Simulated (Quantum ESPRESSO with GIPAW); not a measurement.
# From a shielding tensor to span, skew and asymmetry: 19F in KSbF6

A GIPAW calculation (PBEsol, plane-wave PAW, Quantum ESPRESSO with GIPAW in a patched development version; no macroscopic shape term) gives this shielding tensor, in ppm and Cartesian axes, for one F site of KSbF6 (atom 6; bound to SbK; site symmetry m):

```
    190.89      -70.30       88.51
    -70.30      190.89      -88.51
     85.59      -85.59      246.94
```

The cell is the P4_2/mcm form of a database entry, atoms relaxed, static and at 0 K, with no spin-orbit coupling beside its heavy atoms.

**Task.** Find the isotropic shielding, the principal values, span and skew, and the reduced anisotropy and asymmetry.

1. The isotropic value is a third of the trace: (190.89 + 190.89 + 246.94) / 3 = 209.6 ppm.

2. Line positions depend to first order on the symmetric part alone, (σ + σᵀ)/2. The antisymmetric part, at most 1.5 ppm here, drops out. Less the isotropic value, the symmetric part is

```
    -18.68      -70.30       87.05
    -70.30      -18.68      -87.05
     87.05      -87.05       37.37
```

3. For this traceless matrix D, let p = tr(D²)/6 = 7048 and q = det(D)/2 = 588476. With φ = arccos(q / p^(3/2)) / 3 = 2.00°, the eigenvalues are 2√p cos(φ + 120°·m): 167.8, -78.8 and -89.0. So σ11 = 120.6, σ22 = 130.8 and σ33 = 377.4 ppm.

4. Span Ω = σ33 − σ11 = 256.8 ppm. Skew κ = 3(σ_iso − σ22)/Ω = 0.92.

5. In the Haeberlen order, zz is the value farthest from σ_iso (377.4), yy the nearest (130.8). The reduced anisotropy is σ_zz − σ_iso = 167.8 ppm and η = (σ_yy − σ_xx)/(σ_zz − σ_iso) = 0.06.

6. From the shielding alone, a static powder pattern of a rigid site is 256.8 ppm wide, with its peak 246.6 ppm from the most shielded edge; dipolar couplings among these abundant spins would blur it.

Wall times in the study that this comes from, which may hold more runs than are used here (PBEsol, KSbF6, 16 atoms, k-mesh 4×4×2, cutoff 55 Ry), all on 4 MPI ranks of Arm Neoverse V1, shared host:

| program | run | wall time |
| --- | --- | --- |
| Quantum ESPRESSO | SCF | 51 s |
| Quantum ESPRESSO's gipaw.x | NMR shieldings | 5.3 min |

Each time is that of one step. Some steps read the files of earlier runs, which need not all be listed here.

[Banner, clock, file and message-heading lines were taken out of the pw.x and gipaw.x logs.]

[Logs are printed without paths, hosts, clocks, repeated set-up lines and the standing remarks that a program may print on its own settings, such as how far it seeks lower states.]

[Hosts, paths, dates, database ids (printed as entryN), source tags and the programs' standing remarks are cut or masked in the printed files.]

[This study's Quantum ESPRESSO runs used a patched development version (8.0dev).]
